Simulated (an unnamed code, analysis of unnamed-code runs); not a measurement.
# Moving an added hole between O sites in Sc2Si2O7 (C2/m), part 3 of 3

Aim: the energy barrier that a trapped hole meets when it moves from one O atom to another one nearby in Sc2Si2O7 (C2/m). The model is a cell of 88 host atoms.

unnamed code; plane-wave PAW DFT, PBEsol+U; relaxation of all atoms of a supercell at fixed charge in a uniform background; PAW set soft_1.

So far. Step 3 (The hole on the first site): The largest changes of the moments are 0.72 μB on O84, 0.02 μB on O83 and 0.01 μB on O38. The largest part sits on the chosen site. Step 4 (The hole on the second site): The largest changes of the moments are 0.72 μB on O27, 0.02 μB on O30 and 0.01 μB on O73. The largest part sits on the chosen site.

### 5. Points on the line between the two structures

Level of this step: plane-wave PAW DFT, PBEsol+U; single point of a supercell at fixed charge in a uniform background; PAW set soft_1 (unnamed code).

All atoms move on the straight line between the two relaxed structures, 3.85 amu^1/2 Å long in mass-weighted terms. Each point starts from the state of the point before, once from either end, so that both localised states can be followed; the midpoint is also started with the carrier shared.

File A.x0500/input.yaml:

```yaml
crystal:
  lattice:
    - [6.48005567, -8.49007683, -0.00121046]
    - [6.48005567, 8.49007683, -0.00121046]
    - [-2.05678279, 0.0, 9.16368316]
  atoms:
    - { symbol: Sc, position: [0.15463, 0.344074, 0.00042] }
    - { symbol: Sc, position: [0.345668, 0.154225, -0.000203] }
[... 24 atom lines left out ...]
    - { symbol: O, position: [0.461624, 0.807476, 0.391456] }
[... 7 atom lines left out ...]
    - { symbol: Sc, position: [0.333623, 0.646921, 0.500203] }
[... 7 atom lines left out ...]
    - { symbol: O, position: [0.305179, 0.80214, 0.639726] }
[... 33 atom lines left out ...]
    - { symbol: O, position: [0.695085, 0.697188, 0.360889] }
    - { symbol: Sc, position: [0.66664, 0.852406, 0.500412] }
[... 5 atom lines left out ...]
    - { symbol: O, position: [0.53864, 0.691852, 0.609159], spin: 1.0 }
[... 3 atom lines left out ...]
    - { symbol: O, position: [0.69608, 0.695702, 0.860623] }
total_charge: 1
basis:
  ecutwfc: 420
  xc_grid: 2
hamiltonian:
  xc: pbesol
  hubbard:
    sites: [{ species: O, l: p, u_eff: 8.0 }]
    projectors: ortho-atomic
  pseudopotentials: { kind: paw, paw: { folder: soft_1 }, xc_functional: pbe }
kpoints:
  mp_grid: { grid: [1, 1, 1] }
magnetization:
  spin_polarized: true
  initial_magnetization: 1
  spin_locking: { lock_magnetization: hard }
scf:
  occupations: { method: fermi_dirac, width: 0.01 }
  max_iter: 120
  lower_state_search: "off"
output:
  forces: true
  eigenvalues: true
  eigenstates: { localisation: true }
  write_density: true
  write_potential: true
  volumetric_format: npy
checkpoint:
  read: "../A.x0375.run"
  write: "../A.x0500.run"
  compress: false
  write_wavefunctions: true
  write_every: 100000
```

Run with:

```
$ dft run input.yaml --threads 8 --pin off --max-ram 17899MiB --backend cpu --events-out ev --progress --plain --runs-dir out
```

Numbers of over 12 decimals in the logs are rounded to 6 here.

Log:

```text
[...]
Warning: checkpoint.read: the run can stay near the saved state's solution: 88 site(s) moved relative to the saved geometry (max |Δs| = 2.132e-3 fractional); [...]
[...]
Crystal: 88 atoms, lattice volume = 1008.259 Å³
Basis set: ecut = 420 eV, 19729 PW (Γ), exchange–correlation on 144×144×128 points (8 copies of the dense FFT grid, shifted against one another)
Bands: 376, of which v1, the nominal top of the filled ones, is band 288 counted from 1 (287 counted from 0)
Symmetry: 1 space group operations
[...]
k-points: 1
[...]
Starting moments: Σ|m| = 1 μB on 1 of 88 sites; this step starts from the density that it was given
[...]
iter 1 solved again at ethr=4.77e-6 eV; its pass at ethr=3.10e-3 eV (dr2=2.74e-2 eV) is discarded
[...]
SCF iter  11: F=-75120.827140 eV  HF=-75120.827140 eV  |F-HF|=1.46e-9  |Δ(HF+E_count)|=   8.26e-7  Δρ=1.12e-6 (↑9.76e-7 ↓1.12e-6)  dr2=2.86e-8  dr2_m=8.73e-10  M=1.000 μB ∫|m|=1.085 μB  ethr=1.74e-11  ⟨swp⟩=10.5  Hψ=5138  notcnv=0
SCF 1 converged in 11 iterations: F = -75120.827140 eV  dr2 = 2.86e-8
[...]
SCF converged after 11 iterations
[...]
Magnetization: 1.0000 μB (288.0000 up, 287.0000 down)
Absolute magnetization: 1.0853 μB (∫|ρ↑−ρ↓|, with the PAW one-centre terms)
[...]
Per-site moments (μB) at R_I (Å): [(-1.3409711463025001e-8, 0.864031), (-1.2034361401465915e-5, 0.862893), (6.865591031266675e-8, 0.660241), [... 85 left out ...]
Free energy (F): -75120.827140 eV
[...]
Internal energy: -75120.827140 eV  (E = F + TS)
E sigma→0 (E₀):  -75120.827140 eV
Fermi energy:    5.281274 (↑ 6.784803, ↓ 5.280471) eV
[...]
--- Forces (eV/Å), atoms counted from 1 ---
  atom   1  Sc     0.01367404     0.02538658     0.04975615
  atom   2  Sc    -0.07834431    -0.06692336     0.07523615
  [... 23 atoms left out ...]
  atom  26  Si    -0.33674323    -2.73663832     1.85533035
  atom  27  O      0.03131240    -0.01193503     0.30259867
  [... 5 atoms left out ...]
  atom  33  O     -0.33411980    -0.00370066     0.12385698
  [... 1 atom left out ...]
  atom  35  Sc     0.28396012     1.51746473    -1.53383818
  [... 7 atoms left out ...]
  atom  43  O     -0.08063546    -0.24785845     0.25656796
  [... 17 atoms left out ...]
  atom  61  O      0.12473526    -0.07606690     0.17762068
  [... 15 atoms left out ...]
  atom  77  O     -0.09823052    -0.24316303     0.28285675
  atom  78  Sc     0.30465534     1.45695114    -1.48580395
  [... 1 atom left out ...]
  atom  80  Si    -0.49416534    -2.26128106     1.74995968
  [... 3 atoms left out ...]
  atom  84  O      0.23980024     0.21913491    -0.01476594
  [... 4 atoms left out ...]
  max |Σ_I F_I| component: 3.68e-5 eV/Å
--- Band table (eV) ---
[...]
Occupation matrices written to <dir>
```

Run time: 26 s. Hardware: 8 threads of Arm Neoverse V2, shared host; peak memory 2.3 GiB.

States next to the filling edge at the first k-point, on the run's own zero (eigenstates.tsv). The participation number counts the atoms that a state is spread over, of 88; bands count from 0.

| spin | band | energy (eV) | occupation | participation | largest share on | share |
| --- | --- | --- | --- | --- | --- | --- |
| down | 281 | 3.604 | 1.00 | 21.5 | O10 | 0.14 |
| down | 282 | 3.631 | 1.00 | 21.5 | O65 | 0.10 |
| down | 283 | 3.646 | 1.00 | 19.6 | O11 | 0.13 |
| down | 284 | 3.768 | 1.00 | 17.6 | O32 | 0.14 |
| down | 285 | 3.823 | 1.00 | 7.5 | O27 | 0.30 |
| down | 286 | 4.034 | 1.00 | 2.8 | O27 | 0.57 |
| down | 287 | 6.527 | 0.00 | 1.7 | O84 | 0.76 |
| down | 288 | 9.586 | 0.00 | 13.2 | Sc35 | 0.18 |
| down | 289 | 9.826 | 0.00 | 7.8 | Sc35 | 0.31 |
| down | 290 | 9.868 | 0.00 | 10.8 | Sc79 | 0.21 |
| down | 291 | 9.932 | 0.00 | 13.1 | Sc56 | 0.16 |
| up | 282 | 3.601 | 1.00 | 23.1 | O10 | 0.13 |
| up | 283 | 3.630 | 1.00 | 22.1 | O65 | 0.10 |
| up | 284 | 3.643 | 1.00 | 19.4 | O11 | 0.13 |
| up | 285 | 3.766 | 1.00 | 17.0 | O32 | 0.14 |
| up | 286 | 3.819 | 1.00 | 7.9 | O27 | 0.29 |
| up | 287 | 4.016 | 1.00 | 2.9 | O27 | 0.57 |
| up | 288 | 9.553 | 0.00 | 6.5 | Sc35 | 0.36 |
| up | 289 | 9.740 | 0.00 | 8.0 | Sc35 | 0.29 |
| up | 290 | 9.863 | 0.00 | 11.8 | Sc79 | 0.16 |
| up | 291 | 9.910 | 0.00 | 8.2 | Sc78 | 0.26 |
| up | 292 | 9.946 | 0.00 | 8.4 | Sc35 | 0.30 |

Under PBEsol+U (8 eV) at the zone centre alone, the highest filled state is spin down, spread over 3 of 88 atoms, and the lowest empty one, 2.49 eV above it, is spin down, spread over 2 of 88 atoms.

The largest moments in the atoms' spheres: O84 0.70, O83 0.02, O38 0.01, O88 0.01, O77 0.00, O27 0.00 μB.

Spin density in the bc plane at fractional x = 0.500, through the centre, with atoms of O within 0.45 Å of it.

Ten even steps from '0' (-0.01 e/Å³) to '9' (0.54 e/Å³), each cell a mean:
```
000000000000000000000000000000
000000000000000000000000000000
000000000000000000000000000000
000000000000000000000000000000
000000000000000000000000000000
000000000000000000000000000000
000000000000000000000000000000
000000000000000000002420000000
000000000000000000006930000000
000000000000000000022310000000
000000000000000000133000000000
000000000000000000011000000000
000000000000000000000000000000
000000000000000000000000000000
000000000000000000000000000000
000000000000000000000000000000
000000000000000000000000000000
000000000000000000000000000000
000000000000000000000000000000
000000000000000000000000000000
000000000000000000000000000000
000000000000000000000000000000
000000000000000000000000000000
000000000000000000000000000000
```
Columns run along b (10.7 Å), rows up along c (9.4 Å). Atoms in or near the plane, at fractional coordinates: O at (0.30, 0.39), O at (0.30, 0.89), O at (0.81, 0.39), O at (0.80, 0.89), O at (0.20, 0.11), O at (0.00, 0.25), O at (0.19, 0.61), O at (0.00, 0.75), O at (0.70, 0.11), O at (0.50, 0.25), O at (0.69, 0.61), O at (0.50, 0.75).

Valence density in the bc plane at fractional x = 0.500, through the centre, with atoms of O within 0.45 Å of it. It is the smooth field of the valence electrons, not physical close to the nuclei.

Ten steps, logarithmic in the rise over the least value, from '0' (0.0 e/Å³) to '9' (7.8 e/Å³), each cell a mean:
```
000011124554200000011124553200
000000146875310000000146775310
110000246875311111000247875311
432100135654234442100135654334
864200013332357874200123332357
985210011111469985210011112469
974222211001368974211110001469
653234432000246643334431001246
322357753100122322467742000123
112468753100000012478752000000
001357642110000001357642110000
001234322222100000133322222100
000011224554200000001124554210
000000136775310000000136775310
110000246875321211000146875321
442100135654334542100135664334
864200013332357874200023332357
985210011111369985210011111369
975222211001368975222211001368
653234432000245653345542001246
322357753100112222357753100123
112468753100000012468863100000
001357642100000001356642100000
001234322222100000233322221000
```
Columns run along b (10.7 Å), rows up along c (9.4 Å). Atoms in or near the plane, at fractional coordinates: O at (0.30, 0.39), O at (0.30, 0.89), O at (0.81, 0.39), O at (0.80, 0.89), O at (0.20, 0.11), O at (0.00, 0.25), O at (0.19, 0.61), O at (0.00, 0.75), O at (0.70, 0.11), O at (0.50, 0.25), O at (0.69, 0.61), O at (0.50, 0.75).

Electrostatic potential energy in the bc plane at fractional x = 0.500, through the centre, with atoms of O within 0.45 Å of it. With pseudopotentials it is smooth inside the atoms' cores, unlike the true potential.

Values in eV, 13 rows by 16 columns, each cell a mean:
```
 12  12  11  11   3  -6  10  11  12  12  11  11   3  -5  10  11
 11  12  12  12  -4 -14   7   8  11  12  12  12  -7 -15   7   8
-14   9  11  13  12  10   7 -10 -17   7  10  12  11   9   6  -8
-20   5  10  12  13  11  10 -15 -20   4   7   9  10  10   9 -17
  7   7  -2  -6  12  12  12  10   7   6  -7 -12   8  11  12  10
 11  11  -7  -9  10  11  12  11  10   8 -12 -10   9  11  13  12
 12  12  11  10   9   7  11  11  11  10   8   9  10   9  13  13
 12  13  12  11  -6 -20   8  10  11  11  11  12  -4 -20   8  11
  3  12  12  13   6   2   7   3   0  11  12  13   7   1   8   5
-25   5  11  13  13  11   8 -17 -25   4  11  13  13  12   9 -17
 -5   6   8   8  13  12  12   1  -4   6   7   6  13  13  12  -1
 10   9 -10 -16  11  12  12  12  10   9 -10 -18  10  12  12  12
 12  12   5   4  10  11  12  12  12  12   6   5  10  11  12  12
```
Columns run along b (10.7 Å; values clipped at the 3rd and 97th percentile), rows up along c (9.4 Å). Atoms in or near the plane, at fractional coordinates: O at (0.30, 0.39), O at (0.30, 0.89), O at (0.81, 0.39), O at (0.80, 0.89), O at (0.20, 0.11), O at (0.00, 0.25), O at (0.19, 0.61), O at (0.00, 0.75), O at (0.70, 0.11), O at (0.50, 0.25), O at (0.69, 0.61), O at (0.50, 0.75).

Free energies from the first end:

| started from | fraction | energy (eV) | moment change on O84 (μB) | on O27 (μB) |
| --- | --- | --- | --- | --- |
| first site | 0 | 0.000 | 0.72 | 0.00 |
| first site | 0.125 | 0.037 | 0.72 | 0.00 |
| first site | 0.25 | 0.149 | 0.71 | 0.00 |
| first site | 0.375 | 0.336 | 0.70 | 0.00 |
| first site | 0.5 | 0.595 | 0.69 | 0.00 |
| first site | 0.625 | 0.927 | 0.69 | 0.01 |
| second site | 0.875 | 0.037 | 0.00 | 0.72 |
| second site | 0.75 | 0.149 | 0.00 | 0.71 |
| second site | 0.625 | 0.336 | 0.00 | 0.70 |
| second site | 0.5 | 0.595 | 0.00 | 0.69 |
| second site | 0.375 | 0.927 | 0.01 | 0.69 |
| shared | 0.5 | 1.119 | 0.38 | 0.38 |
| second site | 1 | 0.000 | 0.00 | 0.72 |

### 6. What came out

| Property | Result |
| --- | --- |
| barrier forward | 0.60 eV |
| barrier backward | 0.60 eV |
| distance of the two sites without the carrier | 2.61 Å |
| carrier at the midpoint | on one site |

**Reading.** On this line the hole must cross 0.60 eV to hop 2.61 Å; both ends have the same energy within 0.005 eV. At the midpoint the lowest state found keeps the carrier on one site, so the two localised curves cross in a cusp. This suggests weak coupling and a hop slower than the barrier alone implies, though U itself penalises the shared state. With an assumed attempt frequency of 1e13 per second the rate at 300 K would be 1e+03 per second for this barrier, if every crossing succeeded. A straight line need not be the lowest path, so the true barrier at this U can be lower, or higher if the ends can still break their symmetry. No run compares the localised hole with one spread in the band, so its binding is unknown and the barrier may exceed it. The program's search for lower electronic states was switched off in all runs, so that each state is followed; none is shown to be the lowest at its structure. No image-charge correction is applied; it nearly cancels along the line while the charge stays localised. Keep in mind: sampling at the zone centre alone can move energies of charged and open-shell states by tenths of an eV or more in cells of this size; gap and trapping depend on the U chosen (O p 8.0 eV).

[Logs are printed without paths, hosts, clocks, repeated set-up lines and the standing remarks that a program may print on its own settings, such as how far it seeks lower states.]

[Hosts, paths, dates, database ids (printed as entryN), source tags and the programs' standing remarks are cut or masked in the printed files.]
